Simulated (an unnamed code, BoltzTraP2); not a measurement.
# Strain and the band edges of RbBr

What does a small strain do to the gap and valleys of RbBr? The cell was relaxed beforehand at this level; its volume lies 11.1 % under that of the starting entry.

Program: the unnamed code. Level of theory: DFT LDA, scalar-relativistic, plane waves, PAW. Results are calculated unless marked as measured.

### 1. Starting point

Symmetry: Pm-3m, No. 221, cubic system. Conventional cell: a = 3.968 Å, b = 3.968 Å, c = 3.968 Å, α = 90.00°, β = 90.00°, γ = 90.00°. Rb has 8 Br at 3.44 Å nearest. Br has 8 Rb at 3.44 Å nearest. Farther neighbours and most contacts between anions are not listed.

### 2. Tighter thresholds

The runs that follow take small differences, which need a base closer to rest than an ordinary relaxation gives.

The input, input.yaml:

```yaml
crystal:
  lattice:
    - [3.9675089043, 0.0, 0.0]
    - [0.0, 3.9675089043, 0.0]
    - [0.0, 0.0, 3.9675089043]
  atoms:
    - { symbol: Rb, position: [0.0, 0.0, 0.0] }
    - { symbol: Br, position: [0.5, 0.5, 0.5] }
kpoints:
  mp_grid: { grid: [6, 6, 6] }
hamiltonian:
  xc: lda
scf:
  occupations: { method: fixed }
output:
  forces: true
  stress: true
  eigenvalues: true
relax:
  adjacent_minimum: "off"
  f_tol: 0.001
  max_steps: 60
  cell: { stress_tol: 0.01 }
```

Command:

```
dft run input.yaml --threads 2 --pin off --max-ram 5120MiB --backend cpu --events-out ev --progress --plain --runs-dir out
```

Numbers of over 12 decimals in the logs are rounded to 6 here.

What it wrote:

```text
Engine: dft, aarch64-unknown-linux-gnu
Pseudopotentials: kind: paw
Pseudopotential: Rb, paw, valence charge 9, recommended cutoff 420 eV (normal), Rb.paw
Pseudopotential: Br, paw, valence charge 7, recommended cutoff 420 eV (normal), Br.paw
Functional definition: SPW92
  exchange = slater_x
  correlation = pw_c
Crystal: 2 atoms, lattice volume = 62.453 Å³
Basis set: ecut = 420 eV, 1213 PW (Γ)
[...]
--- Relaxed structure (1 steps of the walk, 1 accepted, 1 SCFs on fresh bases) ---
  F+E_penalty+E_count = -5868.12728684 eV   max|allowed force component| = 3.370e-29 eV/Å   (the final SCF, on the basis selected at the relaxed cell)
  cell:  # Å, volume = 62.4531 Å³
    - [3.9675089043, 0.0, 0.0]
    - [0.0, 3.9675089043, 0.0]
    - [0.0, 0.0, 3.9675089043]
  atoms:
    - { symbol: Rb, position: [0.0, 0.0, 0.0] }
    - { symbol: Br, position: [0.500000, 0.500000, 0.500000] }
[key lines of the parts left out:]
SCF converged after 5 iterations
Free energy (F): -5868.127287 eV
Fermi energy:    3.483729 eV
P = ⅓ Tr σ = -0.0028 GPa (-0.028 kbar)
```

Elapsed: 1.1 s, on 2 threads of Arm Neoverse V2, shared host; peak memory 0.28 GiB.

Little changed from the start: no atom moved by 0.005 Å and no cell edge by 0.1 %.

Numbers from this step:

```
free energy                         : -5868.1273 eV
pressure                            : -0.002774 GPa
energy per atom                     : -2934.0636 eV
volume per atom                     : 31.23 Å³
VBM k                               : 0, -0.5, -0.5
CBM k                               : 0, 0, 0
gap on the ground-state mesh        : 4.112 eV
direct gap on the ground-state mesh : 4.266 eV
```

### 3. Curvature at the band edges

The curvature is taken from levels at small steps around each extremum, in 13 directions and at two step lengths.

input.yaml, the sections that differ from step 2:

```yaml
scf:
  occupations: { method: gaussian, width: 0.01 }
  n_extra_bands: 8
output:
  eigenvalues: true
  eigenstates:
    kpoints:
      - [0.0, 0.0, 0.0]
      - [0.005051589, 0.0, 0.0]
      - [0.0, 0.005051589, 0.0]
      - [0.0, 0.0, 0.005051589]
      - [0.003572013, 0.003572013, 0.0]
      - [0.003572013, -0.003572013, 0.0]
      - [0.003572013, 0.0, 0.003572013]
      - [0.003572013, 0.0, -0.003572013]
      [... 204 more points cut here ...]
checkpoint:
  read: start.run
  write: ck
  compress: false
  write_wavefunctions: false
  write_every: 100000
# crystal, kpoints, hamiltonian: as in step 2
# relax: removed
```

What it wrote:

```text
[...]
Crystal: 2 atoms, lattice volume = 62.453 Å³
Basis set: ecut = 420 eV, 1213 PW (Γ)
Bands: 16, of which v1, the nominal top of the filled ones, is band 8 counted from 1 (7 counted from 0)
Symmetry: 48 space group operations
[...]
k-points: 20 of 216
[...]
--- Band table (eV; the first three rows and the last of 20) ---
  k-point 0: bands = [... 4 lower, -5.3607, 3.3292, 3.3292, 3.3292, 7.5954, 8.6333, 8.6333, 13.6230, ... 4 higher]
  k-point 1: bands = [... 4 lower, -5.3411, 2.6821, 3.2934, 3.2934, 8.3503, 8.8629, 9.3855, 13.4693, ... 4 higher]
  k-point 2: bands = [... 4 lower, -5.3015, 1.7388, 3.2184, 3.2184, 9.5063, 9.8030, 10.9264, 13.0148, ... 4 higher]
  k-point 19: bands = [... 4 lower, -5.6881, 1.7815, 1.7815, 1.7815, 11.8743, 11.8743, 11.8743, 13.2702, ... 4 higher]
[key lines of the parts left out:]
SCF converged after 2 iterations
Free energy (F): -5868.127287 eV
Fermi energy:    5.539581 eV
```

Elapsed: 3.6 s, on 2 threads; peak memory 0.34 GiB; 7.1 s of CPU time.

Numbers from this step:

* gap: 4.112 eV
* least direct gap at the extrema: 4.266 eV

Principal masses from central differences at 0.008 and 0.03 1/Å; none where several bands meet, where no mass tensor could be fitted or where the gap at the point is too small for a parabola. Band extrema:

| band | point | k1 | k2 | k3 | valleys in the zone | degeneracy | E - E_VBM (eV) | direct gap there (eV) | m1 (m_e) | m2 (m_e) | m3 (m_e) | DOS mass of one valley (m_e) | conductivity mass (m_e) | non-parabolicity (1/eV) |
| --- | --- | --- | --- | --- | --- | --- | --- | --- | --- | --- | --- | --- | --- | --- |
| conduction | Γ | 0 | 0 | 0 | 1 | 1 | 4.112 | 4.266 | 0.285 | 0.285 | 0.285 | 0.285 | 0.285 | - |
| conduction | M | 0 | -0.5 | -0.5 | 3 | 1 | 5.025 | 5.025 | 0.412 | 0.5 | 0.5 | 0.469 | 0.467 | - |
| valence | M | 0 | -0.5 | -0.5 | 3 | 1 | 0 | 5.025 | 0.405 | 2.91 | 2.91 | 1.51 | 0.95 | - |
| valence | Γ | 0 | 0 | 0 | 1 | 3 | -0.1545 | 4.266 | - | - | - | - | - | - |

The refined gap is 4.112 eV, within a few meV of the value on the ground-state mesh.

### 4. Strained cell: uniform, +0.5 %

Uniform scaling of the cell gives the volume potentials and the stiffness against it.

The cell differs from the one that the last finished run ended in (a 3.968 → 3.987 Å, b 3.968 → 3.987 Å, c 3.968 → 3.987 Å).

The input, input.yaml:

```yaml
crystal:
  lattice:
    - [3.9873464488, 0.0, 0.0]
    - [0.0, 3.9873464488, 0.0]
    - [0.0, 0.0, 3.9873464488]
  atoms:
    - { symbol: Rb, position: [0.0, 0.0, 0.0] }
    - { symbol: Br, position: [0.5, 0.5, 0.5] }
kpoints:
  mp_grid: { grid: [6, 6, 6] }
hamiltonian:
  xc: lda
scf:
  occupations: { method: gaussian, width: 0.01 }
  n_extra_bands: 6
output:
  forces: true
  stress: true
  eigenvalues: true
  eigenstates:
    kpoints: [[0.0, 0.0, 0.0], [0.0, 0.5, 0.5], [0.5, 0.0, 0.5], [0.5, 0.5, 0.0]]
  write_potential: true
  volumetric_format: npy
```

What it wrote:

```text
[...]
Crystal: 2 atoms, lattice volume = 63.395 Å³
Basis set: ecut = 420 eV, 1237 PW (Γ)
Bands: 14, of which v1, the nominal top of the filled ones, is band 8 counted from 1 (7 counted from 0)
Symmetry: 48 space group operations
[...]
k-points: 20 of 216
[...]
k-point 0: bands = [... 4 lower, -5.5182, 3.1875, 3.1875, 3.1875, 7.3934, 8.5178, 8.5178, 13.4434, ... 2 higher]
  k-point 1: bands = [... 4 lower, -5.4997, 2.5558, 3.1543, 3.1543, 8.1404, 8.7447, 9.2490, 13.2898, ... 2 higher]
  k-point 2: bands = [... 4 lower, -5.4622, 1.6338, 3.0846, 3.0846, 9.3797, 9.5819, 10.7419, 12.8615, ... 2 higher]
  k-point 19: bands = [... 4 lower, -5.8331, 1.6850, 1.6850, 1.6850, 11.6747, 11.6747, 11.6747, 13.0487, ... 2 higher]
[key lines of the parts left out:]
SCF converged after 6 iterations
Free energy (F): -5868.126299 eV
Fermi energy:    5.368325 eV
P = ⅓ Tr σ = -0.3286 GPa (-3.286 kbar)
```

The job ended after 0.75 s (2 threads; peak memory 0.27 GiB; 1.4 s of CPU time).

From the run's Fermi level; bands 1 to 8 are filled. Levels at the listed points:

| k1 | k2 | k3 | band 6 (eV) | band 7 (eV) | band 8 (eV) | band 9 (eV) | band 10 (eV) | band 11 (eV) |
| --- | --- | --- | --- | --- | --- | --- | --- | --- |
| 0 | 0 | 0 | -2.181 | -2.181 | -2.181 | 2.025 | 3.15 | 3.15 |
| 0 | 0.5 | 0.5 | -3.213 | -3.213 | -2.025 | 2.998 | 4.023 | 5.831 |
| 0.5 | 0 | 0.5 | -3.213 | -3.213 | -2.025 | 2.998 | 4.023 | 5.831 |
| 0.5 | 0.5 | 0 | -3.213 | -3.213 | -2.025 | 2.998 | 4.023 | 5.831 |

The pressure is -0.33 GPa.

The run ends at a pressure of -0.33 GPa.

### 5. Strained cell: uniform, -0.5 %

The opposite sign, so that central differences cancel the even orders.

The cell differs from the one that the last finished run ended in (a 3.987 → 3.948 Å, b 3.987 → 3.948 Å, c 3.987 → 3.948 Å).

input.yaml: that of step 4 with these lines changed.

```diff
@@ -2,5 +2,5 @@
   lattice:
-    - [3.9873464488, 0.0, 0.0]
-    - [0.0, 3.9873464488, 0.0]
-    - [0.0, 0.0, 3.9873464488]
+    - [3.9476713598, 0.0, 0.0]
+    - [0.0, 3.9476713598, 0.0]
+    - [0.0, 0.0, 3.9476713598]
   atoms:
```

What it wrote:

```text
[...]
Crystal: 2 atoms, lattice volume = 61.521 Å³
Basis set: ecut = 420 eV, 1213 PW (Γ)
Bands: 14, of which v1, the nominal top of the filled ones, is band 8 counted from 1 (7 counted from 0)
Symmetry: 48 space group operations
[...]
k-points: 20 of 216
[...]
k-point 0: bands = [... 4 lower, -5.2006, 3.4744, 3.4744, 3.4744, 7.8029, 8.7507, 8.7507, 13.8057, ... 2 higher]
  k-point 1: bands = [... 4 lower, -5.1800, 2.8116, 3.4359, 3.4359, 8.5651, 8.9832, 9.5252, 13.6519, ... 2 higher]
  k-point 2: bands = [... 4 lower, -5.1380, 1.8465, 3.3553, 3.3553, 9.6351, 10.0286, 11.1150, 13.1708, ... 2 higher]
  k-point 19: bands = [... 4 lower, -5.5411, 1.8800, 1.8800, 1.8800, 12.0783, 12.0783, 12.0783, 13.4964, ... 2 higher]
[key lines of the parts left out:]
SCF converged after 6 iterations
Free energy (F): -5868.126292 eV
Fermi energy:    5.715195 eV
P = ⅓ Tr σ = 0.3505 GPa (3.505 kbar)
```

Wall time 0.74 s (2 threads); peak memory 0.27 GiB.

From the run's Fermi level; bands 1 to 8 are filled. Levels at the listed points:

| k1 | k2 | k3 | band 6 (eV) | band 7 (eV) | band 8 (eV) | band 9 (eV) | band 10 (eV) | band 11 (eV) |
| --- | --- | --- | --- | --- | --- | --- | --- | --- |
| 0 | 0 | 0 | -2.241 | -2.241 | -2.241 | 2.088 | 3.035 | 3.035 |
| 0 | 0.5 | 0.5 | -3.305 | -3.305 | -2.088 | 2.939 | 3.985 | 5.782 |
| 0.5 | 0 | 0.5 | -3.305 | -3.305 | -2.088 | 2.939 | 3.985 | 5.782 |
| 0.5 | 0.5 | 0 | -3.305 | -3.305 | -2.088 | 2.939 | 3.985 | 5.782 |

The pressure is 0.35 GPa.

The run ends at a pressure of 0.35 GPa.

### 6. Strained cell: along z, +0.5 %

A stretch along z lowers the symmetry: it can split degenerate edges and shift valleys on the z axis against those on x and y.

The cell differs from the one that the last finished run ended in (a 3.948 → 3.968 Å, b 3.948 → 3.968 Å, c 3.948 → 3.987 Å).

input.yaml: that of step 5 with these lines changed.

```diff
@@ -2,5 +2,5 @@
   lattice:
-    - [3.9476713598, 0.0, 0.0]
-    - [0.0, 3.9476713598, 0.0]
-    - [0.0, 0.0, 3.9476713598]
+    - [3.9675089043, 0.0, 0.0]
+    - [0.0, 3.9675089043, 0.0]
+    - [0.0, 0.0, 3.9873464488]
   atoms:
```

What it wrote:

```text
[...]
Crystal: 2 atoms, lattice volume = 62.765 Å³
Basis set: ecut = 420 eV, 1221 PW (Γ)
Bands: 14, of which v1, the nominal top of the filled ones, is band 8 counted from 1 (7 counted from 0)
Symmetry: 16 space group operations
[...]
k-points: 40 of 216
[...]
k-point 0: bands = [... 4 lower, -5.4109, 3.2630, 3.2911, 3.2911, 7.5273, 8.5843, 8.6053, 13.5465, ... 2 higher]
  k-point 1: bands = [... 4 lower, -5.3922, 2.6288, 3.2555, 3.2555, 8.2821, 8.8319, 9.3156, 13.4069, ... 2 higher]
  k-point 2: bands = [... 4 lower, -5.3542, 1.7024, 3.1812, 3.1812, 9.4654, 9.7283, 10.8313, 12.9563, ... 2 higher]
  k-point 39: bands = [... 4 lower, -5.7272, 1.7459, 1.7459, 1.7559, 11.7883, 11.8170, 11.8170, 13.1613, ... 2 higher]
[key lines of the parts left out:]
SCF converged after 6 iterations
Free energy (F): -5868.127062 eV
Fermi energy:    5.486216 eV
P = ⅓ Tr σ = -0.1141 GPa (-1.141 kbar)
```

The job ended after 1.2 s (2 threads; peak memory 0.3 GiB).

From the run's Fermi level; bands 1 to 8 are filled. Levels at the listed points:

| k1 | k2 | k3 | band 6 (eV) | band 7 (eV) | band 8 (eV) | band 9 (eV) | band 10 (eV) | band 11 (eV) |
| --- | --- | --- | --- | --- | --- | --- | --- | --- |
| 0 | 0 | 0 | -2.223 | -2.195 | -2.195 | 2.041 | 3.098 | 3.119 |
| 0 | 0.5 | 0.5 | -3.254 | -3.239 | -2.041 | 2.971 | 4.021 | 5.821 |
| 0.5 | 0 | 0.5 | -3.254 | -3.239 | -2.041 | 2.971 | 4.021 | 5.821 |
| 0.5 | 0.5 | 0 | -3.249 | -3.249 | -2.066 | 2.982 | 3.979 | 5.775 |

At this level the gap is 4.08 eV on the k-mesh of the self-consistent run, which can miss the band edges.

### 7. Strained cell: along z, -0.5 %

The same strain reversed: the difference of the two runs gives the linear term.

The cell differs from the one that the last finished run ended in (c 3.987 → 3.948 Å).

input.yaml: that of step 6 with these lines changed.

```diff
@@ -4,3 +4,3 @@
     - [0.0, 3.9675089043, 0.0]
-    - [0.0, 0.0, 3.9873464488]
+    - [0.0, 0.0, 3.9476713598]
   atoms:
```

What it wrote:

```text
[...]
Crystal: 2 atoms, lattice volume = 62.141 Å³
Basis set: ecut = 420 eV, 1213 PW (Γ)
Bands: 14, of which v1, the nominal top of the filled ones, is band 8 counted from 1 (7 counted from 0)
Symmetry: 16 space group operations
[...]
k-points: 40 of 216
[...]
k-point 0: bands = [... 4 lower, -5.3022, 3.3678, 3.3678, 3.3965, 7.6638, 8.6614, 8.6835, 13.6499, ... 2 higher]
  k-point 1: bands = [... 4 lower, -5.2898, 2.7363, 3.3319, 3.3319, 8.4187, 8.8941, 9.4572, 13.5323, ... 2 higher]
  k-point 2: bands = [... 4 lower, -5.2484, 1.7757, 3.2562, 3.2562, 9.5474, 9.8784, 11.0227, 13.0743, ... 2 higher]
  k-point 39: bands = [... 4 lower, -5.6344, 1.8073, 1.8177, 1.8177, 11.9320, 11.9320, 11.9619, 13.3275, ... 2 higher]
[key lines of the parts left out:]
SCF converged after 6 iterations
Free energy (F): -5868.127070 eV
Fermi energy:    5.606183 eV
P = ⅓ Tr σ = 0.1121 GPa (1.121 kbar)
```

Elapsed: 1.2 s, on 2 threads; peak memory 0.3 GiB; 2.2 s of CPU time.

From the run's Fermi level; bands 1 to 8 are filled. Levels at the listed points:

| k1 | k2 | k3 | band 6 (eV) | band 7 (eV) | band 8 (eV) | band 9 (eV) | band 10 (eV) | band 11 (eV) |
| --- | --- | --- | --- | --- | --- | --- | --- | --- |
| 0 | 0 | 0 | -2.238 | -2.238 | -2.21 | 2.058 | 3.055 | 3.077 |
| 0 | 0.5 | 0.5 | -3.292 | -3.276 | -2.083 | 2.954 | 3.976 | 5.764 |
| 0.5 | 0 | 0.5 | -3.292 | -3.276 | -2.083 | 2.954 | 3.976 | 5.764 |
| 0.5 | 0.5 | 0 | -3.281 | -3.281 | -2.058 | 2.944 | 4.019 | 5.828 |

The run ends at a pressure of 0.11 GPa.

(Continued in part 2 of 2.)

[Launcher and loader lines and one remark on files are left out of these logs.]

[Logs are printed without paths, hosts, clocks, repeated set-up lines and the standing remarks that a program may print on its own settings, such as how far it seeks lower states.]

[Hosts, paths, dates, database ids (printed as entryN), source tags and the programs' standing remarks are cut or masked in the printed files.]
